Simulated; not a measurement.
# Dielectric function and optical constants of SnTe, part 2 of 2

Aim: the dielectric function of SnTe, and the optical constants that follow from it. The cell comes from an older database entry, whose edges can differ from later determinations, mostly by under a per cent.

DFT, PBE, plane-wave PAW, default files, scalar-relativistic, independent-particle optical response without local fields.

So far. Step 2 (Ground state and bands): The gap, 0.10 eV, is so small that the occupations stay smeared, and the carriers that the smearing makes get a Drude term. The cell is left with a pressure of 2.3 GPa, as it stands unrelaxed at this level.

The database entry behind the starting cell differs from later determinations by our own check (about 0.3 % short), so it need not match the best structure at ambient conditions.

## 3. Spectrum

The spectrum is a sum over vertical transitions between filled and empty bands at the fixed density, so many empty bands are needed.

This step: DFT, PBE, plane-wave PAW, default files, scalar-relativistic, independent-particle optical response without local fields.

Input file input.yaml:

```yaml
crystal:
  lattice:
    - [0.0, 3.15085, 3.15085]
    - [3.15085, 0.0, 3.15085]
    - [3.15085, 3.15085, 0.0]
  atoms:
    - { symbol: Te, position: [0.5, 0.5, 0.5] }
    - { symbol: Sn, position: [0.0, 0.0, 0.0] }
kpoints:
  mp_grid: { grid: [8, 8, 8] }
scf:
  occupations: { method: fermi_dirac, width: 0.05 }
hamiltonian:
  xc: pbe
  pseudopotentials: { kind: paw }
output:
  optics:
    e_range: [0, 22]
    de: 0.05
    sigma: 0.1
    drude_damping: 0.1
    nscf_kmesh: { grid: [14, 14, 14] }
    bands: { spectra_wanted_up_to: 22 }
```

Command:

```
dft run input.yaml --threads 4 --pin off --max-ram 8192MiB --backend cpu --events-out ev --progress --plain --runs-dir out
```

Numbers of over 12 decimals in the logs are rounded to 6 here.

The program printed:

```text
[...]
Crystal: 2 atoms, lattice volume = 62.562 Å³
Basis set: ecut = 420 eV, 1243 PW (Γ)
Bands: 19, of which v1, the nominal top of the filled ones, is band 15 counted from 1 (14 counted from 0)
Symmetry: 48 space group operations
[...]
k-points: 29 of 512
[...]
SCF iter   1: F=—  HF=-13004.724676 eV  |F-HF|=—  |Δ(HF+E_count)|=         —  Δρ=6.52e-4  dr2=2.98e-4  ethr=1.77e-3  ⟨swp⟩=6.2  Hψ=2870  notcnv=0
[...]
SCF iter  10: F=-13004.723109 eV  HF=-13004.723109 eV  |F-HF|=3.64e-12  |Δ(HF+E_count)|=  1.09e-11  Δρ=1.43e-8  dr2=1.11e-13  ethr=1.00e-12  ⟨swp⟩=3.1  Hψ=1412  notcnv=0
SCF 1 converged in 10 iterations: F = -13004.723109 eV  dr2 = 1.11e-13
[...]
NSCF: frozen V_eff on 104 k-points
output.optics: what the bands over the 55 summed would add to eps1, eps2 and the energy-loss function is held between a lower and an upper bound (5 Lanczos steps). eps1, eps2 and their loss function (loss_summed_bands) are given on every row as the summed bands alone make them. Along an axis, on a row where the two bounds hold the loss function to about 1 % of the greater of itself and 0.5 % of |1/eps|, its cell (loss_completed) is given, with the completed eps1 and eps2 that it is formed of (a cell that is left empty reads nan in the table and null in the record). The two bounds hold it so along every axis on all 440 rows up to 22.000 eV. [rest of the remark cut]
SCF converged after 10 iterations
Free energy (F): -13004.723109 eV
[...]
Internal energy: -13004.722121 eV  (E = F + TS)
E sigma→0 (E₀):  -13004.722615 eV
Entropy (-TS):   -0.000988 eV (-0.494 meV/atom)
Fermi energy:    9.749470 eV
[...]
--- Band table (eV; the first three rows and the last of 29) ---
  k-point 0: bands = [... 11 lower, 5.0084, 7.5440, 7.5440, 7.5440, 13.0400, 13.0400, 13.0400, 14.4622]
  k-point 1: bands = [... 11 lower, 4.2971, 7.5670, 7.5670, 8.0439, 12.3615, 12.3615, 12.3945, 14.3993]
  k-point 2: bands = [... 11 lower, 3.0166, 7.6501, 7.6501, 8.7393, 11.2621, 11.2621, 11.3322, 14.8279]
  k-point 28: bands = [... 11 lower, 2.3186, 4.8598, 4.8598, 8.8659, 10.5387, 14.3174, 14.3174, 15.7590]
```

Wall time 54 s (4 threads of Arm Neoverse V2, shared host); peak memory 1.4 GiB.

This step gave:

| Item | Value |
| --- | --- |
| main peak of the optical conductivity above 1 eV, first axis | 1.576 eV |
| centre of weight of the strongest loss peak in the window | 14.80 eV |
| Drude plasma energy, first axis | 0.5134 eV |
| bands summed | 55 |
| spectra valid up to | 32.83 eV |
| program's estimate of the k-sum error in Im epsilon | 0.09 % |
| electrons in the f-sum | 24.93 |

Im ε, any direction against photon energy; read off at these points:

photon energy (eV), Im ε, any direction and a bar:
```
      0.5         19 ######
      1.0         66 ###################
      1.5        103 ##############################
      2.0         32 #########
      2.5         22 ######
      3.0         10 ###
      3.5          5 #
      4.0          3 #
      4.5          2 #
      5.0          2 #
      5.5          5 #
      6.0          6 ##
      6.5          6 ##
      7.0          4 #
      7.5          3 #
      8.0          2 #
      8.5          2 #
      9.0          1 
      9.5          1 
     10.0          1 
     10.5          1 
     11.0          1 
     11.5          1 
     12.0          1 
     12.5          0 
     13.0          0 
     13.5          0 
     14.0          0 
     14.5          0 
     15.0          0 
     15.5          0 
     16.0          0 
     16.5          0 
     17.0          0 
     17.5          0 
     18.0          0 
     18.5          0 
     19.0          0 
     19.5          0 
     20.0          0 
     20.5          0 
     21.0          0 
     21.5          0 
     22.0          0
```

Table of Re ε, any direction by photon energy:

```
photon energy (eV)  Re ε, any direction
                 1                 64.1
                 2                -24.8
                 3                -16.3
                 4                -6.81
                 5               -0.629
                 6                -1.55
                 7                -3.81
                 8                -2.50
                 9                -1.95
                10                -1.36
                11               -0.882
                12               -0.506
                13               -0.326
                14              -0.0719
                15                0.111
                16                0.205
                17                0.311
                18                0.432
                19                0.532
                20                0.618
                21                0.714
                22                0.875
```

Values under 1 per cm are given as 1. Table of absorption coefficient, any direction by photon energy:

```csv
photon energy (eV),"absorption coefficient, any direction (1/cm)"
0.500,56816
1.000,3.8e5
1.500,1.0e6
2.000,1.2e6
2.500,1.3e6
3.000,1.3e6
3.500,1.2e6
4.000,1.1e6
4.500,9.3e5
5.000,6.0e5
5.500,9.3e5
6.000,1.2e6
6.500,1.4e6
7.000,1.5e6
7.500,1.4e6
8.000,1.4e6
8.500,1.4e6
9.000,1.3e6
9.500,1.3e6
10.000,1.2e6
10.500,1.2e6
11.000,1.1e6
11.500,1.1e6
12.000,9.5e5
12.500,9.2e5
13.000,8.6e5
13.500,7.4e5
14.000,6.3e5
14.500,5.3e5
15.000,4.8e5
15.500,4.4e5
16.000,4.2e5
16.500,3.1e5
17.000,2.4e5
17.500,2.4e5
18.000,1.9e5
18.500,1.8e5
19.000,1.5e5
19.500,1.4e5
20.000,1.3e5
20.500,1.2e5
21.000,1.1e5
21.500,1.0e5
22.000,92577
```

Refractive index n and extinction k against photon energy:

```
photon energy (eV)      n       k
                 1   8.84    3.74
                 2   2.77    5.70
                 3   1.17    4.21
                 4  0.609    2.68
                 5  0.869    1.18
                 6   1.50    1.95
                 7  0.948    2.17
                 8  0.600    1.69
                 9  0.473    1.48
                10  0.398    1.23
                11  0.348    1.00
                12  0.324   0.781
                13  0.315   0.652
                14  0.355   0.445
                15  0.461   0.318
                16  0.522   0.259
                17  0.575   0.138
                18  0.666   0.106
                19  0.733  0.0772
                20  0.789  0.0622
                21  0.847  0.0535
                22  0.936  0.0415
```

The reflectivity at normal incidence, any direction by photon energy; read off at these points:

photon energy (eV), reflectivity at normal incidence, any direction (%) and a bar:
```
     0.50       63.3 #######################
     1.00       68.1 #########################
     1.50       74.3 ############################
     1.80       81.0 ##############################
     2.00       76.2 ############################
     2.50       77.1 #############################
     3.00       79.2 #############################
     3.15       79.2 #############################
     3.50       78.7 #############################
     4.00       75.1 ############################
     4.50       68.5 #########################
     5.00       28.7 ###########
     5.50       33.7 ############
     6.00       40.3 ###############
     6.50       43.5 ################
     7.00       55.4 #####################
     7.50       56.6 #####################
     7.60       56.6 #####################
     8.00       55.7 #####################
     8.50       52.8 ####################
     9.00       56.5 #####################
     9.50       54.6 ####################
    10.00       54.1 ####################
    10.50       53.1 ####################
    11.00       50.6 ###################
    11.50       50.2 ###################
    12.00       45.2 #################
    12.50       40.8 ###############
    13.00       41.6 ###############
    13.50       36.4 #############
    14.00       30.2 ###########
    14.50       23.1 #########
    15.00       17.5 ######
    15.50       14.8 #####
    16.00       12.4 #####
    16.50       10.0 ####
    17.00        8.0 ###
    17.50        6.0 ##
    18.00        4.4 ##
    18.50        3.4 #
    19.00        2.6 #
    19.50        2.0 #
    20.00        1.5 #
    20.50        1.1 
    21.00        0.8 
    21.50        0.5 
    22.00        0.2
```

Optical constants at common wavelengths, from n + ik = √ε:

```
wavelength (nm)     n      k  R (%)     1/α
           1064  8.21  4.356   68.4   19 nm
            800  7.28  7.195   75.8  8.8 nm
            633  2.79  5.948   77.5  8.5 nm
            532  2.71  5.351   74.4  7.9 nm
            405  1.10  4.092   79.2  7.9 nm
            308  0.60  2.651   74.9  9.2 nm
            248  0.87  1.178   28.8   17 nm
```

In reflection the computed colour is light grey: x = 0.310, y = 0.322, luminous reflectivity 74 %.

## 4. What came out

```
gap on the path                                                       : 0.0964 eV
least direct gap on the path                                          : 0.0964 eV
main peak of the optical conductivity above 1 eV, first axis          : 1.58 eV
Drude plasma energy, first axis                                       : 0.513 eV
centre of weight of the strongest loss peak in the window, first axis : 14.8 eV
```

What this shows: At this level (PBE, independent particles) SnTe is a semimetal or has a tiny gap, with few carriers whose number hangs on mesh and smearing, and a Drude plasma energy of 0.5 eV; it reflects 73 % at 550 nm. Along x the bare Drude plasma energy is 0.5 eV; Re ε first rises through zero at 5.07 eV, higher, since interband strength adds to the carriers'. Im ε is 2.3 there, so the loss peak at that energy is weak. The strongest loss structure up to 22 eV has its centre of weight at 14.8 eV; a free-electron gas of the 24.9 electrons in the f-sum would put its plasmon at 23.4 eV. In reflection the computed colour is light grey: x = 0.310, y = 0.322, luminous reflectivity 74 %. In the base run ε includes the program's bounded estimate of what the bands above those summed add. The carriers' damping of 0.1 eV is typed, not computed; at 0.8 eV the carriers give 0 % of Im ε along the first axis; the rest comes from the sum over bands, which at low energy also holds close bands and the noise of the mesh. Spin-orbit coupling is left out although heavy atoms are present. The gap is so small that the smearing puts carriers across it; at a true gap they would be absent, and excitons are missing too. The Fermi-Dirac width of 0.05 eV acts as an electron temperature of 580 K in the carriers' term.

[Logs are printed without paths, hosts, clocks, repeated set-up lines and the standing remarks that a program may print on its own settings, such as how far it seeks lower states.]

[Hosts, paths, dates, database ids (printed as entryN), source tags and the programs' standing remarks are cut or masked in the printed files.]
